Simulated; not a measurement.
# Monolayer LaGeI: surface electronic structure, part 2 of 3

Aim: the bands that angle-resolved photoemission would see on monolayer LaGeI, and the vacuum level.

DFT, PBEsol+U, plane-wave PAW, default files, scalar-relativistic (the session's first sound run).

So far, work function, upper face (eV): step 3 (relaxation) 4.21.

## 4. Layer-resolved bands, DOS and potential (continued)

Shapes are the site's partial DOS without matrix elements, which overweights lines from ligand s bands. Intensity against emission energy less the core level's binding energy, zero at the Fermi level; read off at these points; values in % of the unpolarised maximum:

| emission energy less the core level's binding energy (eV) | Ge K-beta valence | Ge K-beta valence, E along x | Ge K-beta valence, E along y | Ge K-beta valence, E along z | Ge L3-N1 |
| --- | --- | --- | --- | --- | --- |
| -26.0 | 0.759 | 0.782 | 0.782 | 0.712 | 0.505 |
| -25.0 | 0.916 | 0.957 | 0.957 | 0.833 | 0.656 |
| -24.0 | 1.04 | 1.09 | 1.09 | 0.958 | 0.736 |
| -23.0 | 1.16 | 1.19 | 1.19 | 1.10 | 0.756 |
| -22.0 | 1.37 | 1.39 | 1.39 | 1.32 | 0.866 |
| -21.0 | 1.75 | 1.77 | 1.77 | 1.70 | 1.07 |
| -20.0 | 2.47 | 2.49 | 2.49 | 2.41 | 1.45 |
| -19.0 | 3.94 | 3.97 | 3.97 | 3.88 | 2.31 |
| -18.0 | 6.63 | 6.64 | 6.64 | 6.60 | 4.71 |
| -17.0 | 7.96 | 7.92 | 7.92 | 8.03 | 5.92 |
| -16.0 | 5.91 | 5.96 | 5.96 | 5.81 | 4.08 |
| -15.0 | 4.40 | 4.60 | 4.60 | 3.98 | 4.14 |
| -14.0 | 4.19 | 4.58 | 4.58 | 3.40 | 5.79 |
| -13.0 | 4.89 | 5.64 | 5.64 | 3.37 | 9.91 |
| -12.0 | 6.75 | 8.30 | 8.30 | 3.62 | 22.9 |
| -11.0 | 10.7 | 14.0 | 14.0 | 4.24 | 65.6 |
| -10.0 | 16.0 | 21.3 | 21.3 | 5.19 | 99.9 |
| -9.0 | 19.9 | 26.5 | 26.5 | 6.62 | 78.3 |
| -8.0 | 23.9 | 31.3 | 31.3 | 9.09 | 74.5 |
| -7.0 | 26.4 | 32.8 | 32.8 | 13.7 | 54.9 |
| -6.0 | 32.9 | 37.5 | 37.5 | 23.6 | 36.6 |
| -5.0 | 53.1 | 56.9 | 56.9 | 45.3 | 24.9 |
| -4.0 | 82.0 | 84.2 | 84.2 | 77.5 | 18.6 |
| -3.6 | 89.7 | 87.9 | 87.9 | 93.2 | 16.7 |
| -3.0 | 96.4 | 80.6 | 80.6 | 128 | 14.2 |
| -2.4 | 99.9 | 65.9 | 65.9 | 168 | 14.8 |
| -2.0 | 98.5 | 58.2 | 58.2 | 179 | 18.8 |
| -1.0 | 76.7 | 48.1 | 48.1 | 133 | 29.0 |
| 0.0 | 43.4 | 31.4 | 31.4 | 65.8 | 13.6 |
| 1.0 | 21.0 | 15.6 | 15.6 | 30.9 | 4.02 |

Window up to 2.7 eV. Shell moments, by row:

| element | shell | occupied states an atom | centre of occupied part (eV) | rms width of occupied part (eV) | centre up to the window's top (eV) | rms width up to the window's top (eV) |
| --- | --- | --- | --- | --- | --- | --- |
| I | 5s | 1.875 | -13.24 | 1.482 | -13.01 | 2.369 |
| I | 5p | 5.177 | -3.633 | 1.407 | -3.337 | 1.837 |
| La | 6s | 0.4287 | -7.201 | 4.536 | -4.974 | 5.592 |
| La | 5p | 5.707 | -17.17 | 0.2052 | -17.17 | 0.2052 |
| La | 6p* | 0.3311 | -6.5 | 4.62 | -2.21 | 5.321 |
| La | 5d | 2.295 | -3.421 | 3.343 | -0.1978 | 3.316 |
| La | 4f | 0.07655 | -3.219 | 3.063 | 0.9699 | 2.552 |
| Ge | 4s | 1.388 | -8.044 | 3.297 | -6.708 | 4.492 |
| Ge | 4p | 2.73 | -4.067 | 3.719 | -3.035 | 4.011 |
| Ge | 3d | 9.996 | -24.44 | 0.4402 | -24.44 | 0.5665 |

Table of broadened DOS, unweighted empty DOS by E, zero at the Fermi level; read off at these points:

| E (eV) | broadened DOS, unweighted empty DOS (states/eV/cell) |
| --- | --- |
| -0.93 | 3.8e-4 |
| -0.82 | 0.00152 |
| -0.72 | 0.00535 |
| -0.62 | 0.0164 |
| -0.53 | 0.0440 |
| -0.42 | 0.103 |
| -0.33 | 0.213 |
| -0.23 | 0.388 |
| -0.12 | 0.630 |
| -0.03 | 0.915 |
| 0.07 | 1.20 |
| 0.17 | 1.45 |
| 0.28 | 1.62 |
| 0.38 | 1.73 |
| 0.47 | 1.79 |
| 0.57 | 1.88 |
| 0.68 | 2.06 |
| 0.78 | 2.35 |
| 0.88 | 2.73 |
| 0.97 | 3.13 |
| 1.07 | 3.47 |
| 1.18 | 3.70 |
| 1.27 | 3.80 |
| 1.38 | 3.84 |
| 1.48 | 3.87 |
| 1.57 | 3.97 |
| 1.68 | 4.17 |
| 1.77 | 4.47 |
| 1.88 | 4.84 |
| 1.98 | 5.25 |
| 2.08 | 5.65 |

The spectra weight each projected shell by its atomic cross section (Dirac–Hartree–Slater) and angular factor, for linear light with the analyser at 30° from the polarisation. Broadening, on top of any smearing of the DOS itself: a Gaussian of 0.6 eV and a Lorentzian of 0.2 eV plus 0.05 times the binding energy (full widths), Fermi edge at 300 K. Each atom is damped by exp[−depth/(λ cos θ)], θ = 30° from the normal, λ from the universal curve. Curves are cut 10 eV under the photon energy, above any shell that the free atom's threshold puts out of reach, or at the lower edge of the window: 11.2 eV at 21.2 eV, 26.6 eV at 40.8 eV, 26.6 eV at 1486.7 eV, 26.6 eV at 5950 eV and 26.6 eV at 9251.7 eV. A star in tables and legends marks shells that hold the states left over by the projection (0.2 % of the filled ones), a stand-in for orbitals that the files don't project on. Dipole terms alone, which is rough above 3 keV; no background, satellites or final-state effects.

Share of each shell in the spectrum's area (%), by photon energy:

| shell | 21.2 eV | 40.8 eV | 1486.7 eV | 5950 eV | 9251.7 eV |
| --- | --- | --- | --- | --- | --- |
| I 5s | 0.0 | 1.9 | 6.0 | 14.8 | 18.8 |
| I 5p | 60.1 | 18.4 | 12.1 | 19.3 | 18.6 |
| La 5p | 0.0 | 45.3 | 26.7 | 47.5 | 47.9 |
| La 5d | 29.1 | 14.7 | 4.0 | 2.2 | 1.5 |
| Ge 4s | 0.0 | 1.5 | 3.4 | 6.7 | 7.7 |
| Ge 4p | 10.6 | 1.8 | 2.8 | 2.0 | 1.5 |
| Ge 3d | 0.0 | 15.4 | 44.6 | 6.7 | 3.2 |

Cross sections used, in Mb an electron:

| shell | 21.2 eV | 40.8 eV | 1486.7 eV | 5950 eV | 9251.7 eV |
| --- | --- | --- | --- | --- | --- |
| I 5s | - | 0.050 | 9.6e-4 | 7.1e-5 | 2.8e-5 |
| I 5p | 1.9 | 0.19 | 7.5e-4 | 3.8e-5 | 1.2e-5 |
| La 5p | - | 0.55 | 0.0016 | 8.5e-5 | 2.8e-5 |
| La 5d | 3.4 | 0.48 | 6.5e-4 | 1.2e-5 | 2.6e-6 |
| Ge 4s | 0.0022 | 0.078 | 7.4e-4 | 4.3e-5 | 1.6e-5 |
| Ge 4p | 0.73 | 0.064 | 3.6e-4 | 8.9e-6 | 2.3e-6 |
| Ge 3d | - | 0.17 | 0.0019 | 1.0e-5 | 1.7e-6 |

Regions along c: top from 13.2 to 19.7 Å, middle from 10.2 to 13.2 Å.

States with weight above 0.08 nearest the zero at K of the zone, within the window kept, -7.9 to 3.0 eV (levels that the program groups as degenerate share a row):

| E (eV) | weight, total | weight, top | weight, middle |
| --- | --- | --- | --- |
| -4.73 | 1.00 | 0.16 | 0.68 |
| -4.09 | 2.00 | 0.97 | 0.05 |
| -3.82 | 1.00 | 0.49 | 0.02 |
| -3.56 | 2.00 | 0.96 | 0.07 |
| -3.47 | 1.00 | 0.37 | 0.25 |
| -1.87 | 2.00 | 0.36 | 1.28 |
| 0.86 | 2.00 | 0.50 | 1.00 |
| 1.39 | 1.00 | 0.28 | 0.43 |
| 2.31 | 2.00 | 0.61 | 0.78 |
| 2.40 | 1.00 | 0.39 | 0.23 |

States with weight above 0.08 nearest the zero at Γ of the zone, within the window kept, -7.9 to 3.0 eV (levels that the program groups as degenerate share a row):

| E (eV) | weight, total | weight, top | weight, middle |
| --- | --- | --- | --- |
| -2.97 | 2.00 | 0.96 | 0.07 |
| -2.44 | 2.00 | 0.48 | 1.04 |
| -2.22 | 1.00 | 0.23 | 0.53 |
| -0.31 | 1.00 | 0.32 | 0.37 |
| -0.24 | 2.00 | 0.28 | 1.45 |
| 1.07 | 2.00 | 0.73 | 0.53 |
| 1.79 | 1.00 | 0.33 | 0.34 |
| 2.00 | 1.00 | 0.41 | 0.19 |
| 2.06 | 2.00 | 0.73 | 0.54 |
| 2.93 | 1.00 | 0.36 | 0.24 |

States with weight above 0.08 nearest the zero at M of the zone, within the window kept, -7.9 to 3.0 eV (levels that the program groups as degenerate share a row):

| E (eV) | weight, total | weight, top | weight, middle |
| --- | --- | --- | --- |
| -3.22 | 1.00 | 0.49 | 0.02 |
| -2.97 | 1.00 | 0.40 | 0.21 |
| -2.11 | 1.00 | 0.14 | 0.72 |
| -1.58 | 1.00 | 0.27 | 0.45 |
| -1.46 | 1.00 | 0.15 | 0.70 |
| 1.19 | 1.00 | 0.34 | 0.32 |
| 2.00 | 1.00 | 0.38 | 0.24 |
| 2.40 | 1.00 | 0.28 | 0.45 |
| 2.66 | 1.00 | 0.31 | 0.37 |
| 2.86 | 1.00 | 0.31 | 0.39 |

The largest force component on a free atom is 0.103 eV/Å. The relaxation held a dispersion term that this run leaves out, so the two needn't agree; the term doesn't enter the levels. At the Fermi level the DOS is 1.97 states/eV a cell, and on the broadened curves La 5d holds 59 % of the total there.

## 5. With spin–orbit coupling

This step: DFT, PBEsol+U, plane-wave PAW, default files, with spin-orbit coupling.

Spin–orbit coupling splits and shifts levels of heavy atoms, so the bands are solved again with spinors.

Contents of input.yaml:

```yaml
crystal:
  lattice:
    - [4.4055501738, 0.0, 0.0]
    - [-2.2027750869, 3.8153183682, 0.0]
    - [0.0, 0.0, 23.3359135679]
  atoms:
    - { symbol: I, position: [0.3333333333, 0.6666666667, 0.6737205424] }
    - { symbol: La, position: [0.0, 0.0, 0.5860321142] }
    - { symbol: Ge, position: [0.6666666667, 0.3333333333, 0.5044967765] }
    - { symbol: Ge, position: [0.3333333333, 0.6666666667, 0.4955032235] }
    - { symbol: La, position: [0.0, 0.0, 0.4139678858] }
    - { symbol: I, position: [0.6666666667, 0.3333333333, 0.3262794576] }
kpoints:
  mp_grid: { grid: [12, 12, 1] }
  band_path:
    path:
      - [0.3333333333333, 0.3333333333333, 0.0]
      - [0.0, 0.0, 0.0]
      - [0.5, 0.0, 0.0]
      - [0.3333333333333, 0.3333333333333, 0.0]
    npoints: 20
scf:
  occupations: { method: fermi_dirac, width: 0.05 }
  n_extra_bands: 24
hamiltonian:
  xc: pbesol
  pseudopotentials: { kind: paw_fr }
  hubbard: [{ species: La, l: f, u_eff: 6 }]
output:
  forces: true
  write_potential: true
  volumetric_format: []
  fatbands: true
magnetization:
  noncollinear: true
  spin_orbit: true
```

Command:

```sh
dft run input.yaml --threads 4 --pin off --max-ram 12288MiB --backend cpu --events-out ev --progress --plain --runs-dir out
```

The job ended after 4.6 min (4 threads of AMD EPYC 9R14 (Zen 4), shared host; peak memory 6.8 GiB).

This step gave:

| Quantity | Value |
| --- | --- |
| free energy | -35716.8921 eV |
| energy at zero smearing | -35716.8834 eV |
| smearing term TS | 0.01739 eV |
| Fermi energy | 2.490 eV |
| work function, upper face | 4.185 eV |
| work function, lower face | 4.185 eV |

The electronic bands at the labelled points (eV, zero at the Fermi level; # counts the bands kept):

| point | #17 | #18 | #19 | #20 | #21 | #22 | #23 | #24 |
| --- | --- | --- | --- | --- | --- | --- | --- | --- |
| K | 0.80 | 0.80 | 0.92 | 0.92 | 1.39 | 1.39 | 2.28 | 2.28 |
| halfway | -0.42 | -0.42 | -0.09 | -0.09 | 1.11 | 1.11 | 1.77 | 1.77 |
| Γ | -0.31 | -0.31 | -0.30 | -0.30 | -0.17 | -0.17 | 1.06 | 1.06 |
| halfway | -0.75 | -0.75 | 0.48 | 0.48 | 1.07 | 1.07 | 1.50 | 1.50 |
| M | -1.46 | -1.46 | 1.18 | 1.18 | 2.00 | 2.00 | 2.39 | 2.39 |
| halfway | -0.53 | -0.53 | 1.49 | 1.49 | 1.66 | 1.66 | 2.20 | 2.20 |
| K | 0.80 | 0.80 | 0.92 | 0.92 | 1.39 | 1.39 | 2.28 | 2.28 |

Side by side:

| quantity | this run | base run | difference |
| --- | --- | --- | --- |
| work function, upper face (eV) | 4.185 | 4.2108 | -0.0258 |
| work function, lower face (eV) | 4.185 | 4.2108 | -0.0258 |

Of the bands kept, 6 cross the Fermi level on this path (spinor bands, one electron each).

## 6. Before relaxation

This step: DFT, PBEsol+U, plane-wave PAW, default files, scalar-relativistic.

The unrelaxed cell shows how much of the result comes from relaxation.

Contents of input.yaml:

```yaml
crystal:
  lattice:
    - [4.405550174, 0.0, 0.0]
    - [-2.202775087, 3.815318368, 0.0]
    - [0.0, 0.0, 23.3359135679]
  atoms:
    - { symbol: I, position: [0.333333333, 0.666666667, 0.678606969] }
    - { symbol: La, position: [0.0, 0.0, 0.587875498] }
    - { symbol: Ge, position: [0.666666667, 0.333333333, 0.50471554] }
    - { symbol: Ge, position: [0.333333333, 0.666666667, 0.49528446] }
    - { symbol: La, position: [0.0, 0.0, 0.412124502] }
    - { symbol: I, position: [0.666666667, 0.333333333, 0.321393031] }
kpoints:
  mp_grid: { grid: [12, 12, 1] }
scf:
  occupations: { method: fermi_dirac, width: 0.05 }
  n_extra_bands: 12
hamiltonian:
  xc: pbesol
  pseudopotentials: { kind: paw }
  hubbard: [{ species: La, l: f, u_eff: 6 }]
output:
  forces: true
  write_potential: true
  volumetric_format: []
  efg: { contact_densities: true }
  dos:
    projected: true
    de: 0.05
    e_range: [-30, 12]
    method: { smearing: { sigma: 0.15, scheme: gaussian } }
  eigenstates:
    kpoints:
      - [0.33333333, 0.33333333, 0.0]
      - [0.31666667, 0.31666667, 0.0]
      - [0.3, 0.3, 0.0]
      - [0.28333333, 0.28333333, 0.0]
      - [0.26666667, 0.26666667, 0.0]
      - [0.25, 0.25, 0.0]
      # [... 40 more points ...]
      - [0.36666667, 0.26666667, 0.0]
      - [0.35, 0.3, 0.0]
    e_range: [-8.0, 4.0]
    unfold:
      supercell_matrix: [[1, 0, 0], [0, 1, 0], [0, 0, 1]]
      layers:
        axis: 3
        edges: [0.149983, 0.433844, 0.433944, 0.566056, 0.566156, 0.850017]
```

The job ended after 16 s (4 threads; peak memory 2 GiB).

This step gave:

| Property | Result |
| --- | --- |
| free energy | -35700.3189 eV |
| energy at zero smearing | -35700.3101 eV |
| smearing term TS | 0.01756 eV |
| Fermi energy | 2.478 eV |
| DOS at the Fermi level | 1.999 states/eV/cell |
| work function, upper face | 4.238 eV |
| work function, lower face | 4.238 eV |

A(k,E), total over k along the path and E. Zero: Fermi level.

Values in eV⁻¹, 12 rows by 16 columns, each cell a mean:
```
3.8 2.9 3.1 3.7 4.1 3.9 3.8 3.7 4.2 3.3 3.3 3.6 3.4 3.4 2.9 3.8
2.0 1.8 1.8 2.4 2.2 2.7 3.8 3.4 2.3 3.0 3.1 2.0 1.4 1.8 3.1 2.2
2.1 1.4 0.9 1.2 2.5 2.4 2.1 2.2 2.5 1.9 1.2 1.0 1.0 0.7 0.4 1.8
0.2 0.9 1.9 1.9 1.4 2.3 2.9 2.7 2.1 0.9 0.2 0.1 0.1 0.2 0.9 0.3
0.2 0.3 0.9 1.4 1.9 1.2 0.5 0.7 1.3 1.8 1.7 1.2 0.8 1.1 0.4 0.2
2.0 1.8 0.9 0.5 0.5 1.1 1.7 1.5 0.7 0.6 0.8 1.7 2.4 2.0 2.0 2.0
0.6 0.8 1.8 3.1 4.0 5.4 5.5 5.5 4.7 3.2 3.0 2.6 2.3 1.7 0.7 0.6
5.5 5.2 4.9 4.6 3.2 1.8 2.4 2.0 2.5 4.3 4.5 3.7 3.4 3.9 5.1 5.4
1.5 1.6 1.3 0.6 1.0 1.8 1.2 1.6 1.4 0.8 0.8 1.6 2.0 2.0 1.8 1.5
0.2 0.1 0.1 0.1 0.8 0.3 0.1 0.2 0.8 0.3 0.1 0.1 0.1 0.1 0.1 0.2
0.0 0.0 0.1 0.7 0.3 0.1 0.0 0.0 0.1 0.8 0.3 0.1 0.0 0.0 0.0 0.0
0.0 0.0 0.7 0.4 0.0 0.0 0.0 0.0 0.0 0.1 0.8 0.4 0.0 0.0 0.0 0.0
```
Columns: k along the path (Å⁻¹) from 0 to 2.25; rows upwards: E (eV) from -7.7 to 2.97.

Peaks of A(k,E) at the labelled points: for each region the eleven nearest the zero at most, each over 6 % of that point's highest, and the highest may be left out; weight and spread sum the levels within three half widths or 0.3 eV, so near peaks share levels. Peaks of the spectral function, the first 40 of 86 rows:

| point | weight on | E (eV) | A (1/eV) | weight near the peak | rms spread of levels (eV) |
| --- | --- | --- | --- | --- | --- |
| K | total | -4.72 | 3.427 | 1 | 0 |
| K | total | -4.02 | 7.273 | 3 | 0.114 |
| K | total | -3.78 | 5.355 | 6 | 0.229 |
| K | total | -3.52 | 9.906 | 4 | 0.117 |
| K | total | -1.92 | 6.444 | 2 | 0 |
| K | total | 0.84 | 6.517 | 2 | 0 |
| K | total | 1.44 | 3.544 | 1 | 0 |
| K | total | 2.22 | 7.299 | 3 | 0.093 |
| K | total | 2.38 | 4.977 | 3 | 0.093 |
| K | total | 2.9 | 6.848 | 2 | 0 |
| K | top | -4.72 | 0.554 | 0.139 | 0 |
| K | top | -4.02 | 3.517 | 1.47 | 0.114 |
| K | top | -3.78 | 2.573 | 2.83 | 0.229 |
| K | top | -3.52 | 4.522 | 1.852 | 0.118 |
| K | top | -1.92 | 1.129 | 0.344 | 0 |
| K | top | 0.84 | 1.727 | 0.527 | 0 |
| K | top | 1.44 | 1.009 | 0.282 | 0 |
| K | top | 2.22 | 2.28 | 0.99 | 0.096 |
| K | top | 2.4 | 1.787 | 0.99 | 0.096 |
| K | top | 2.9 | 2.61 | 0.763 | 0 |
| K | middle | -4.72 | 2.317 | 0.723 | 0 |
| K | middle | -3.5 | 0.91 | 0.295 | 0.065 |
| K | middle | -1.92 | 4.181 | 1.311 | 0 |
| K | middle | 0.84 | 3.057 | 0.944 | 0 |
| K | middle | 1.44 | 1.525 | 0.436 | 0 |
| K | middle | 2.22 | 2.734 | 1.017 | 0.082 |
| K | middle | 2.9 | 1.623 | 0.472 | 0 |
| Γ | total | -3.86 | 3.641 | 1 | 0 |
| Γ | total | -3.46 | 4.074 | 1 | 0 |
| Γ | total | -3.08 | 7.724 | 4 | 0.122 |
| Γ | total | -2.86 | 7.814 | 4 | 0.122 |
| Γ | total | -2.38 | 8.675 | 3 | 0.044 |
| Γ | total | -0.4 | 4.502 | 3 | 0.101 |
| Γ | total | -0.2 | 7.074 | 3 | 0.101 |
| Γ | total | 1 | 6.636 | 2 | 0 |
| Γ | total | 1.84 | 7.867 | 4 | 0.094 |
| Γ | total | 2 | 8.126 | 4 | 0.094 |
| Γ | total | 2.82 | 10.21 | 4 | 0.064 |
| Γ | top | -3.86 | 1.662 | 0.487 | 0 |
| Γ | top | -3.46 | 0.736 | 0.127 | 0 |

From the Fermi level. Table of planar mean, electrostatic potential by z:

| z (Å) | planar mean, electrostatic potential (eV) |
| --- | --- |
| 0.0 | 4.24 |
| 0.5 | 4.24 |
| 1.0 | 4.24 |
| 1.5 | 4.24 |
| 2.0 | 4.24 |
| 2.5 | 4.24 |
| 3.0 | 4.24 |
| 3.5 | 4.24 |
| 4.0 | 4.24 |
| 4.5 | 4.23 |
| 5.0 | 4.21 |
| 5.5 | 4.12 |
| 6.0 | 3.69 |
| 6.5 | 1.71 |
| 7.0 | -1.43 |
| 7.5 | -1.44 |
| 8.0 | -2.63 |
| 8.5 | -2.08 |
| 9.0 | -5.94 |
| 9.5 | -8.60 |
| 10.0 | -7.70 |
| 10.5 | -3.25 |
| 11.0 | -5.23 |
| 11.5 | -10.2 |
| 12.0 | -8.97 |
| 12.5 | -3.61 |
| 13.0 | -4.72 |
| 13.5 | -8.33 |
| 14.0 | -8.40 |
| 14.5 | -4.12 |
| 15.0 | -2.27 |
| 15.5 | -2.27 |
| 16.0 | -1.42 |
| 16.5 | -0.782 |
| 17.0 | 2.71 |
| 17.5 | 3.91 |
| 18.0 | 4.16 |
| 18.5 | 4.22 |
| 19.0 | 4.23 |
| 19.5 | 4.24 |
| 20.0 | 4.24 |
| 20.5 | 4.24 |
| 21.0 | 4.24 |
| 21.5 | 4.24 |
| 22.0 | 4.24 |
| 22.5 | 4.24 |
| 23.0 | 4.24 |

Levels are drawn here with a half width of 0.1 eV, so heights of A(k,E) don't compare between steps with other widths.

The two runs compared:

| quantity | this run | base run | difference |
| --- | --- | --- | --- |
| work function, upper face (eV) | 4.2383 | 4.2108 | 0.0275 |
| work function, lower face (eV) | 4.2383 | 4.2108 | 0.0275 |
| DOS at the Fermi level (states/eV/cell) | 1.9989 | 1.9663 | 0.0326 |

[end of part 2 of 3]

[Logs are printed without paths, hosts, clocks, repeated set-up lines and the standing remarks that a program may print on its own settings, such as how far it seeks lower states.]

[Hosts, paths, dates, database ids (printed as entryN), source tags and the programs' standing remarks are cut or masked in the printed files.]

[Maps of the electrostatic potential energy from the program leave out the sawtooth potential of an applied field or a dipole correction, so their vacuum need not be flat; work functions include it.]
